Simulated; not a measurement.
# Ca_Si (site 2) in CaMg3Si4O12 (C2), charge −2

How does the lattice of CaMg3Si4O12 (C2) respond to Ca_Si (site 2) at charge −2, and which states lie at the filling edge? The model is a cell of 80 host atoms with 1 Si taken out and 1 Ca put in.

Main program and level: unnamed code; plane-wave PAW DFT, PBEsol; relaxation and single points of a defect supercell at fixed charge in a uniform background.

## (1) The structure

The cell holds 80 atoms: 5 Ca, 12 Mg, 15 Si and 48 O. Its edges and angles: a = 10.321 Å, b = 9.607 Å, c = 13.176 Å, α = 51.0°, β = 61.9°, γ = 82.7°. It derives from CaMg3Si4O12 (space group C2). Nearest the centre at fractional (0.444, 0.060, 0.647): Ca22 at 0.00 Å, O56 at 1.61 Å, O38 at 1.62 Å, O74 at 1.67 Å, O71 at 1.68 Å, Si26 at 3.08 Å, Si27 at 3.12 Å, Mg14 at 3.13 Å. The cell carries charge −2.

Screening for the image-charge correction: ε∞ = principal values (2.94, 2.96, 3.04), ε0 = principal values (7.02, 8.02, 8.51), from a response run on this crystal (DFPT, PBEsol) at that run's own cell.

The cell's shortest repeat is 9.6 Å.

## (2) Relaxing the atoms, PBEsol

Each atom starts 0.05 Å or so off its site in a random direction. Forces are taken at one point at (¼, ¼, ¼). The cell holds 2 electrons more than the neutral one, with a uniform background that keeps it neutral on the whole.

File qm2.relax/input.yaml:

```yaml
crystal:
  lattice:
    - [-1.56522574, 8.88673613, 5.01060885]
    - [8.16220748, 0.0, 5.06687067]
    - [9.72743322, 8.88673613, 0.05626182]
  atoms:
    - { symbol: Ca, position: [0.40057932, 0.09942068, 0.40057932] }
    - { symbol: Ca, position: [0.40057932, 0.09942068, 0.90057932] }
    - { symbol: Ca, position: [0.90057932, 0.59942068, 0.40057932] }
    - { symbol: Ca, position: [0.90057932, 0.59942068, 0.90057932] }
    - { symbol: Mg, position: [0.20434025, 0.29565975, 0.20434025] }
    - { symbol: Mg, position: [0.20434025, 0.29565975, 0.70434025] }
    - { symbol: Mg, position: [0.70434025, 0.79565975, 0.20434025] }
    - { symbol: Mg, position: [0.70434025, 0.79565975, 0.70434025] }
    - { symbol: Mg, position: [0.04814516, 0.95185484, 0.04814516] }
    - { symbol: Mg, position: [0.04814516, 0.95185484, 0.54814516] }
    - { symbol: Mg, position: [0.54814516, 0.45185484, 0.04814516] }
    - { symbol: Mg, position: [0.54814516, 0.45185484, 0.54814516] }
    - { symbol: Mg, position: [0.37229638, 0.62770362, 0.37229638] }
    - { symbol: Mg, position: [0.37229638, 0.62770362, 0.87229638] }
    - { symbol: Mg, position: [0.87229638, 0.12770362, 0.37229638] }
    - { symbol: Mg, position: [0.87229638, 0.12770362, 0.87229638] }
    - { symbol: Si, position: [0.14703778, 0.34875196, 0.44414835] }
    - { symbol: Si, position: [0.14703778, 0.34875196, 0.94414835] }
    - { symbol: Si, position: [0.64703778, 0.84875196, 0.44414835] }
    - { symbol: Si, position: [0.64703778, 0.84875196, 0.94414835] }
    - { symbol: Si, position: [0.44414835, 0.06006191, 0.14703778] }
    - { symbol: Si, position: [0.44414835, 0.06006191, 0.64703778] }
    - { symbol: Si, position: [0.94414835, 0.56006191, 0.14703778] }
    - { symbol: Si, position: [0.94414835, 0.56006191, 0.64703778] }
    - { symbol: Si, position: [0.10340743, 0.90791398, 0.30247224] }
    - { symbol: Si, position: [0.10340743, 0.90791398, 0.80247224] }
    - { symbol: Si, position: [0.60340743, 0.40791398, 0.30247224] }
    - { symbol: Si, position: [0.60340743, 0.40791398, 0.80247224] }
    - { symbol: Si, position: [0.30247224, 0.68620635, 0.10340743] }
    - { symbol: Si, position: [0.30247224, 0.68620635, 0.60340743] }
    - { symbol: Si, position: [0.80247224, 0.18620635, 0.10340743] }
    - { symbol: Si, position: [0.80247224, 0.18620635, 0.60340743] }
    - { symbol: O, position: [0.18391684, 0.2127018, 0.4063647] }
    - { symbol: O, position: [0.18391684, 0.2127018, 0.9063647] }
    - { symbol: O, position: [0.68391684, 0.7127018, 0.4063647] }
    - { symbol: O, position: [0.68391684, 0.7127018, 0.9063647] }
    - { symbol: O, position: [0.4063647, 0.19701666, 0.18391684] }
    - { symbol: O, position: [0.4063647, 0.19701666, 0.68391684] }
    - { symbol: O, position: [0.9063647, 0.69701666, 0.18391684] }
    - { symbol: O, position: [0.9063647, 0.69701666, 0.68391684] }
    - { symbol: O, position: [0.06554872, 0.04019463, 0.3446763] }
    - { symbol: O, position: [0.06554872, 0.04019463, 0.8446763] }
    - { symbol: O, position: [0.56554872, 0.54019463, 0.3446763] }
    - { symbol: O, position: [0.56554872, 0.54019463, 0.8446763] }
    - { symbol: O, position: [0.3446763, 0.54958035, 0.06554872] }
    - { symbol: O, position: [0.3446763, 0.54958035, 0.56554872] }
    - { symbol: O, position: [0.8446763, 0.04958035, 0.06554872] }
    - { symbol: O, position: [0.8446763, 0.04958035, 0.56554872] }
    - { symbol: O, position: [0.23958827, 0.37304052, 0.00408905] }
    - { symbol: O, position: [0.23958827, 0.37304052, 0.50408905] }
    - { symbol: O, position: [0.73958827, 0.87304052, 0.00408905] }
    - { symbol: O, position: [0.73958827, 0.87304052, 0.50408905] }
    - { symbol: O, position: [0.00408905, 0.38328216, 0.23958827] }
    - { symbol: O, position: [0.00408905, 0.38328216, 0.73958827] }
    - { symbol: O, position: [0.50408905, 0.88328216, 0.23958827] }
    - { symbol: O, position: [0.50408905, 0.88328216, 0.73958827] }
    - { symbol: O, position: [0.01344268, 0.90595329, 0.23249688] }
    - { symbol: O, position: [0.01344268, 0.90595329, 0.73249688] }
    - { symbol: O, position: [0.51344268, 0.40595329, 0.23249688] }
    - { symbol: O, position: [0.51344268, 0.40595329, 0.73249688] }
    - { symbol: O, position: [0.23249688, 0.84810715, 0.01344268] }
    - { symbol: O, position: [0.23249688, 0.84810715, 0.51344268] }
    - { symbol: O, position: [0.73249688, 0.34810715, 0.01344268] }
    - { symbol: O, position: [0.73249688, 0.34810715, 0.51344268] }
    - { symbol: O, position: [0.45978569, 0.79368823, 0.05974129] }
    - { symbol: O, position: [0.45978569, 0.79368823, 0.55974129] }
    - { symbol: O, position: [0.95978569, 0.29368823, 0.05974129] }
    - { symbol: O, position: [0.95978569, 0.29368823, 0.55974129] }
    - { symbol: O, position: [0.05974129, 0.68678478, 0.45978569] }
    - { symbol: O, position: [0.05974129, 0.68678478, 0.95978569] }
    - { symbol: O, position: [0.55974129, 0.18678478, 0.45978569] }
    - { symbol: O, position: [0.55974129, 0.18678478, 0.95978569] }
    - { symbol: O, position: [0.28693546, 0.96796815, 0.1809872] }
    - { symbol: O, position: [0.28693546, 0.96796815, 0.6809872] }
    - { symbol: O, position: [0.78693546, 0.46796815, 0.1809872] }
    - { symbol: O, position: [0.78693546, 0.46796815, 0.6809872] }
    - { symbol: O, position: [0.1809872, 0.56410919, 0.28693546] }
    - { symbol: O, position: [0.1809872, 0.56410919, 0.78693546] }
    - { symbol: O, position: [0.6809872, 0.06410919, 0.28693546] }
    - { symbol: O, position: [0.6809872, 0.06410919, 0.78693546] }
  supercell: [1, 1, 1]
  defects: [{ substitution: { at: 21, symbol: Ca } }]
total_charge: -2
basis:
  ecutwfc: 420
  xc_grid: 2
hamiltonian:
  xc: pbesol
kpoints:
  mp_grid: { grid: [1, 1, 1], shift: [0.25, 0.25, 0.25] }
scf:
  occupations: { method: fixed }
  max_iter: 100
output:
  forces: true
  charged_corrections:
    epsilon: [[2.95, 0.0, 0.03], [0.0, 2.96, 0.0], [0.03, 0.0, 3.03]]
    static_epsilon: [[8.32, 0.0, -0.49], [0.0, 8.02, 0.0], [-0.49, 0.0, 7.21]]
relax:
  f_tol: 0.02
  max_steps: 80
  random_displacement: { amplitude: 0.05, seed: 3648 }
checkpoint:
  write: "../qm2.relax.run"
  compress: false
  write_wavefunctions: true
  write_every: 100000
```

Launch:

```bash
dft run input.yaml --threads 4 --pin off --max-ram 7536MiB --backend cpu --events-out ev --progress --plain --runs-dir out
```

Numbers of over 12 decimals in the logs are rounded to 6 here.

Output:

```text
[... repeated set-up lines and file paths are left out, and long positions are rounded to six places ...]
Engine: dft, x86_64-unknown-linux-gnu
Pseudopotentials: kind: paw
Pseudopotential: Ca, paw, valence charge 10, recommended cutoff 420 eV (normal), Ca.paw
Pseudopotential: Mg, paw, valence charge 10, recommended cutoff 420 eV (normal), Mg.paw
Pseudopotential: Si, paw, valence charge 4, recommended cutoff 420 eV (normal), Si.paw
Pseudopotential: O, paw, valence charge 6, recommended cutoff 420 eV (normal), O.paw
Functional definition: PBEsol
  exchange = pbesol_x
  correlation = pbesol_c
Crystal: 80 atoms, lattice volume = 867.851 Å³
Basis set: ecut = 420 eV, 16945 PW (Γ), exchange–correlation on 144×144×180 points (8 copies of the dense FFT grid, shifted against one another)
Bands: 340, of which v1, the nominal top of the filled ones, is band 260 counted from 1 (259 counted from 0)
Symmetry: 1 space group operations
k-points: 1
Non-local potential: Ca, projectors of the file, l = 0: 3, l = 1: 2, l = 2: 2
Non-local potential: Mg, projectors of the file, l = 0: 3, l = 1: 2, l = 2: 1
Non-local potential: Si, projectors of the file, l = 0: 2, l = 1: 2, l = 2: 2
Non-local potential: O, projectors of the file, l = 0: 2, l = 1: 2, l = 2: 1
PAW form: soft (Blöchl's): semilocal exchange-correlation on the pseudo side does not see the compensation charge
PAW frozen core: Ca, regenerated for the run's functional, and the local potential with it (the file was generated under x = pbe(κ = 0.804, μ = 0.219515), c = pbe(β = 0.066725))
PAW frozen core: Mg, regenerated for the run's functional, and the local potential with it (the file was generated under x = pbe(κ = 0.804, μ = 0.219515), c = pbe(β = 0.066725))
PAW frozen core: Si, regenerated for the run's functional, and the local potential with it (the file was generated under x = pbe(κ = 0.804, μ = 0.219515), c = pbe(β = 0.066725))
PAW frozen core: O, regenerated for the run's functional, and the local potential with it (the file was generated under x = pbe(κ = 0.804, μ = 0.219515), c = pbe(β = 0.066725))
PAW one-centre angular grid: Ca, 110 points (default); XC on 64 Gauss nodes
PAW one-centre angular grid: Mg, 110 points (default); XC on 64 Gauss nodes
PAW one-centre angular grid: Si, 110 points (default); XC on 64 Gauss nodes
PAW one-centre angular grid: O, 110 points (default); XC on 64 Gauss nodes
Initial density: superposition of atomic densities (neutral atoms scaled as one to the charged cell's electrons: chi_scale 0, normalization atom), corrected by the library's trained network
Initial wavefunctions: pseudopotential atomic-orbital guess
Functional: x = pbesol(κ = 0.804, μ = 0.123457), c = pbesol(β = 0.046)
SCF iter   1: F=—  HF=-68232.596684 eV  |F-HF|=—  |Δ(HF+E_count)|=         —  Δρ=2.31e-2  dr2=4.18e0  ethr=1.77e-3  ⟨swp⟩=5.0  Hψ=1054  notcnv=0  defer=77
preconditioner: auto → Resta (q_TF=auto, 2.505 Å⁻¹)  ε∞=3.5  [insulator: Δε(μ)=1.794 eV  Ē_g=16.331 eV  n_scr=226 (ndim 8)  ℏωp=25.6 eV  f_vac=0.009  ε∞_Penn≈3.5]
SCF iter   2: F=—  HF=-68231.355358 eV  |F-HF|=—  |Δ(HF+E_count)|=    1.24e0  Δρ=6.40e-3  dr2=3.52e-1  ethr=8.03e-4  ⟨swp⟩=2.0  Hψ=495  notcnv=0  defer=77
SCF iter   3: F=—  HF=-68231.267294 eV  |F-HF|=—  |Δ(HF+E_count)|=   8.81e-2  Δρ=2.83e-3  dr2=1.11e-1  ethr=6.78e-5  ⟨swp⟩=2.0  Hψ=558  notcnv=0  defer=78
SCF iter   4: F=—  HF=-68231.239502 eV  |F-HF|=—  |Δ(HF+E_count)|=   2.78e-2  Δρ=1.71e-3  dr2=2.17e-2  ethr=2.13e-5  ⟨swp⟩=3.0  Hψ=483  notcnv=0  defer=78
SCF iter   5: F=—  HF=-68231.235338 eV  |F-HF|=—  |Δ(HF+E_count)|=   4.16e-3  Δρ=4.89e-4  dr2=1.68e-3  ethr=4.17e-6  ⟨swp⟩=3.0  Hψ=520  notcnv=0  defer=78
SCF iter   6: F=—  HF=-68231.235770 eV  |F-HF|=—  |Δ(HF+E_count)|=   4.32e-4  Δρ=1.96e-4  dr2=2.91e-4  ethr=3.24e-7  ⟨swp⟩=3.0  Hψ=429  notcnv=0  defer=78
SCF iter   7: F=—  HF=-68231.235780 eV  |F-HF|=—  |Δ(HF+E_count)|=   1.04e-5  Δρ=7.15e-5  dr2=3.58e-5  ethr=5.60e-8  ⟨swp⟩=3.0  Hψ=640  notcnv=0  defer=78
SCF iter   8: F=-68231.235787 eV  HF=-68231.235786 eV  |F-HF|=3.85e-7  |Δ(HF+E_count)|=   5.85e-6  Δρ=2.01e-5  dr2=3.06e-6  ethr=1.92e-9  ⟨swp⟩=5.0  Hψ=1074  notcnv=0
SCF 1 converged in 8 iterations: F = -68231.235787 eV  dr2 = 3.06e-6
  greatest PAW one-centre occupation: 1.000 electrons in one spin orbital (limit 2), on the Mg atom at site 8 (counted from 0), in its partial waves of l = 0
relax step   1: F+E_penalty+E_count = -68231.23578656 eV  Δ(F+E_penalty+E_count) = +0.000e0 eV  max|allowed force component| = 2.061e1 eV/Å  Δτ_max = 0.0000 Å  (8 SCF iters, dr2 threshold 1.00e-5 eV, accepted)
[... the SCF cycles and remarks between the steps are left out from here to the last step ...]
relax step   2: F+E_penalty+E_count = -68241.76052993 eV  Δ(F+E_penalty+E_count) = -1.052e1 eV  max|allowed force component| = 9.161e0 eV/Å  Δτ_max = 0.1944 Å  (6 SCF iters, dr2 threshold 1.00e-4 eV, accepted)
relax step   3: F+E_penalty+E_count = -68246.30783954 eV  Δ(F+E_penalty+E_count) = -4.547e0 eV  max|allowed force component| = 1.933e0 eV/Å  Δτ_max = 0.1948 Å  (6 SCF iters, dr2 threshold 1.00e-4 eV, accepted)
relax step   4: F+E_penalty+E_count = -68247.34148790 eV  Δ(F+E_penalty+E_count) = -1.034e0 eV  max|allowed force component| = 5.358e-1 eV/Å  Δτ_max = 0.1925 Å  (6 SCF iters, dr2 threshold 1.00e-4 eV, accepted)
relax step   5: F+E_penalty+E_count = -68247.68250996 eV  Δ(F+E_penalty+E_count) = -3.410e-1 eV  max|allowed force component| = 5.560e-1 eV/Å  Δτ_max = 0.2000 Å  (7 SCF iters, dr2 threshold 1.79e-5 eV, accepted)
relax step   6: F+E_penalty+E_count = -68247.86242309 eV  Δ(F+E_penalty+E_count) = -1.799e-1 eV  max|allowed force component| = 4.331e-1 eV/Å  Δτ_max = 0.1956 Å  (7 SCF iters, dr2 threshold 2.38e-5 eV, accepted)
relax step   7: F+E_penalty+E_count = -68247.88139397 eV  Δ(F+E_penalty+E_count) = -1.897e-2 eV  max|allowed force component| = 5.041e-1 eV/Å  Δτ_max = 0.2000 Å  (7 SCF iters, dr2 threshold 1.00e-4 eV, accepted)
relax step   8: F+E_penalty+E_count = -68247.95447969 eV  Δ(F+E_penalty+E_count) = -7.309e-2 eV  max|allowed force component| = 1.591e-1 eV/Å  Δτ_max = 0.1048 Å  (6 SCF iters, dr2 threshold 1.00e-4 eV, accepted)
relax step   9: F+E_penalty+E_count = -68247.95117248 eV  Δ(F+E_penalty+E_count) = +3.307e-3 eV  max|allowed force component| = 1.227e-1 eV/Å  Δτ_max = 0.2000 Å  (7 SCF iters, dr2 threshold 2.52e-6 eV, rejected (line search))
relax step  10: F+E_penalty+E_count = -68247.97005037 eV  Δ(F+E_penalty+E_count) = -1.557e-2 eV  max|allowed force component| = 6.522e-2 eV/Å  Δτ_max = 0.0958 Å  (9 SCF iters, accepted)
relax step  11: F+E_penalty+E_count = -68247.97344156 eV  Δ(F+E_penalty+E_count) = -3.391e-3 eV  max|allowed force component| = 2.404e-2 eV/Å  Δτ_max = 0.0236 Å  (7 SCF iters, dr2 threshold 4.24e-7 eV, accepted)
SCF iter   1: F=—  HF=-68247.973895 eV  |F-HF|=—  |Δ(HF+E_count)|=         —  Δρ=4.02e-4  dr2=1.05e-3  ethr=1.39e-6  ⟨swp⟩=5.0  Hψ=631  notcnv=0  defer=78
SCF iter   2: F=—  HF=-68247.973667 eV  |F-HF|=—  |Δ(HF+E_count)|=   2.28e-4  Δρ=2.03e-4  dr2=2.41e-4  ethr=2.03e-7  ⟨swp⟩=2.0  Hψ=518  notcnv=0  defer=78
SCF iter   3: F=—  HF=-68247.973603 eV  |F-HF|=—  |Δ(HF+E_count)|=   6.38e-5  Δρ=7.54e-5  dr2=4.13e-5  ethr=4.63e-8  ⟨swp⟩=2.0  Hψ=504  notcnv=0  defer=76
SCF iter   4: F=—  HF=-68247.973749 eV  |F-HF|=—  |Δ(HF+E_count)|=   1.46e-4  Δρ=1.85e-5  dr2=2.33e-6  ethr=7.94e-9  ⟨swp⟩=2.0  Hψ=435  notcnv=0  defer=75
SCF iter   5: F=—  HF=-68247.973749 eV  |F-HF|=—  |Δ(HF+E_count)|=   1.38e-8  Δρ=6.46e-6  dr2=2.80e-7  ethr=4.47e-10  ⟨swp⟩=2.0  Hψ=503  notcnv=0  defer=75
SCF iter   6: F=-68247.973749 eV  HF=-68247.973749 eV  |F-HF|=5.84e-8  |Δ(HF+E_count)|=   6.44e-8  Δρ=3.73e-6  dr2=9.82e-8  ethr=1.92e-11  ⟨swp⟩=4.0  Hψ=1071  notcnv=0
SCF 12 converged in 6 iterations: F = -68247.973749 eV  dr2 = 9.82e-8
relax step  12: F+E_penalty+E_count = -68247.97374943 eV  Δ(F+E_penalty+E_count) = -3.079e-4 eV  max|allowed force component| = 7.140e-3 eV/Å  Δτ_max = 0.0046 Å  (6 SCF iters, accepted)
NSCF: frozen V_eff on 1 k-points
the band table was solved once a step of the walk had ended and its energy, with any forces and stress, was formed, with the checks that follow a solve (1531 applications of the Hamiltonian). They found nothing against the state; [...]
SCF converged after 6 iterations
Free energy (F): -68247.973749 eV
Harris-Foulkes:  -68247.973749 eV  (|F-HF|=5.84e-8)
Internal energy: -68247.973749 eV  (E = F + TS)
E sigma→0 (E₀):  -68247.973749 eV
Fermi energy:    7.128123 eV
--- Per-component energies (eV) ---
  E_band       = -4825.478968
  E_kinetic    = 11571.571292
  E_local      = -40398.590570  (includes V_loc(G=0)·N_el)
  E_nonlocal   = 4164.073679
  E_hartree    = 14432.490373
  E_xc         = -5425.425959
  E_vxc        = -6600.808724  (∫ρ·V_xc dr)
  E_paw        = -22386.498336  (= ΣΔE_a)
  E_vpaw       = -2426.824265  (= ΣTr[D̂ρ^β])
  E_aug_tail   = 0.121221  (compensation charges beyond the density's cutoff)
  E_ewald      = -30209.182998
  E_core_change = 3.467548  (= ΣΔE_core)
  E_smearing   = -0.000000  (= −TS)
  E_closure    = -0.000000  (closes the sum)
  E_deformation_potential = -31.391299  (in the stress; not in F)
  Σ components = -68247.973749   (vs F -68247.973749, Δ=0.00e0)
--- Forces (eV/Å), atoms counted from 1 ---
  atom   1  Ca     0.00074408     0.00298485     0.00507865
  atom   2  Ca     0.00201272     0.00061506     0.00121266
  [... 9 atoms left out ...]
  atom  12  Mg    -0.00005018    -0.00002424     0.00382901
  [... 1 atom left out ...]
  atom  14  Mg    -0.00030479    -0.00155631     0.00118164
  [... 7 atoms left out ...]
  atom  22  Ca     0.00381983     0.00396162     0.00090712
  [... 3 atoms left out ...]
  atom  26  Si     0.00024378    -0.00355372    -0.00280868
  atom  27  Si    -0.00106861     0.00257356     0.00120386
  [... 10 atoms left out ...]
  atom  38  O     -0.00365646    -0.00015881    -0.00157885
  [... 17 atoms left out ...]
  atom  56  O     -0.00345762     0.00026037    -0.00234169
  [... 7 atoms left out ...]
  atom  64  O     -0.00050154    -0.00003847     0.00244221
  [... 6 atoms left out ...]
  atom  71  O     -0.00079733    -0.00027230     0.00127190
  [... 2 atoms left out ...]
  atom  74  O     -0.00014184    -0.00263398    -0.00178234
  [... 6 atoms left out ...]
  max |Σ_I F_I| component: 1.60e-4 eV/Å
--- Charged-cell corrections in eV (Makov–Payne, q = -2.000 e, ε = [[8.320, 0.000, -0.490], [0.000, 8.020, 0.000], [-0.490, 0.000, 7.210]]) ---
  F (periodic)     = -68247.973749  (uncorrected; the corrections below are reported, never added to it)
  E_corr1          = +1.109606  (monopole, q²α_M/2ε̄L, of the cell on which ε is isotropic)
  F Makov-Payne    = -68246.864143  (F + E_corr1; no measured alignment; for a localised charge, not one spread in a band: unchecked)
  no potential alignment in this run, which stands beside a crystal: run the host's input off dft write-host-input, and read the two finished runs by dft place-levels (neither reads a slab, a wire or a sheet, whose cell leaves a vacuum)
--- Band table (eV) ---
  k-point 0: bands = ["-66.9390", "-66.8645", "-66.4176", "-66.1994", [... 332 left out ...] "16.8767", "16.9605", "17.0228", "17.0504"]
--- Relaxed structure (12 steps of the walk, 11 accepted, 0 SCFs on fresh bases) ---
  F+E_penalty+E_count = -68247.97374943 eV   max|allowed force component| = 7.140e-3 eV/Å
  atoms:
    - { symbol: Ca, position: [0.393999, 0.098151, 0.405661] }
    - { symbol: Ca, position: [0.400122, 0.104764, 0.890986] }
    [... 9 atoms left out ...]
    - { symbol: Mg, position: [0.544616, 0.456008, 0.552019] }
    [... 1 atom left out ...]
    - { symbol: Mg, position: [0.366407, 0.617713, 0.889819] }
    [... 7 atoms left out ...]
    - { symbol: Ca, position: [0.488622, 0.077480, 0.621535] }
    [... 3 atoms left out ...]
    - { symbol: Si, position: [0.115623, 0.918400, 0.784331] }
    - { symbol: Si, position: [0.638201, 0.423892, 0.272802] }
    [... 10 atoms left out ...]
    - { symbol: O, position: [0.397830, 0.227405, 0.689648] }
    [... 17 atoms left out ...]
    - { symbol: O, position: [0.500617, 0.832880, 0.793728] }
    [... 7 atoms left out ...]
    - { symbol: O, position: [0.728531, 0.344267, 0.522810] }
    [... 6 atoms left out ...]
    - { symbol: O, position: [0.665806, 0.227041, 0.385868] }
    [... 2 atoms left out ...]
    - { symbol: O, position: [0.284492, 0.983081, 0.649602] }
    [... 6 atoms left out ...]
```

Wall time 2.4 min (4 threads of Intel Xeon Platinum 8175M at 2.50GHz (Skylake/Cascade Lake), shared host); peak memory 2 GiB.

The steps of the relaxation:

| step | energy less that of the first step (eV) | largest force component (eV/Å) |
| --- | --- | --- |
| 1 | 0.0000 | 20.6068 |
| 2 | -10.5247 | 9.1612 |
| 3 | -15.0721 | 1.9327 |
| 4 | -16.1057 | 0.5358 |
| 5 | -16.4467 | 0.5560 |
| 6 | -16.6266 | 0.4331 |
| 7 | -16.6456 | 0.5041 |
| 8 | -16.7187 | 0.1591 |
| 9 | -16.7154 | 0.1227 |
| 10 | -16.7343 | 0.0652 |
| 11 | -16.7377 | 0.0240 |
| 12 | -16.7380 | 0.0071 |

Relaxation step 9 was tried and not accepted.

The atoms that moved most (Å, from the sites as typed, ahead of the random displacement, the mean shift of all atoms taken out):

| atom | dx | dy | dz | length |
| --- | --- | --- | --- | --- |
| O71 | -0.553 | 0.284 | 0.734 | 0.962 |
| O75 | -0.035 | -0.330 | 0.486 | 0.589 |
| O56 | 0.124 | 0.449 | -0.267 | 0.537 |
| Ca22 | -0.172 | 0.167 | 0.312 | 0.394 |
| O74 | -0.175 | -0.302 | 0.065 | 0.355 |
| O38 | 0.321 | -0.026 | 0.114 | 0.341 |
| Si27 | -0.209 | 0.044 | 0.256 | 0.334 |
| O70 | -0.099 | 0.135 | 0.243 | 0.295 |

The largest force component ends at 0.0071 eV/Å, within the tolerance of 0.02 eV/Å. The energy fell by 16.74 eV, counted from the randomly displaced start.

Neighbours of Ca22 at the end:

| atom | distance (Å) |
| --- | --- |
| O56 | 2.040 |
| O38 | 2.062 |
| O74 | 2.174 |
| O71 | 2.180 |
| O64 | 2.963 |
| Si27 | 3.154 |
| Mg12 | 3.200 |
| Mg8 | 3.277 |
| Ca1 | 3.307 |

[end of part 1 of 2]

[Logs are printed without paths, hosts, clocks, repeated set-up lines and the standing remarks that a program may print on its own settings, such as how far it seeks lower states.]

[Hosts, paths, dates, database ids (printed as entryN), source tags and the programs' standing remarks are cut or masked in the printed files.]

[A defect's name tells the site on which it was built; relaxed atoms can leave that site.]

[For some hosts the program warned that the k-mesh of the response run may be too coarse for force constants and the static dielectric constant; such warnings are not shown here.]
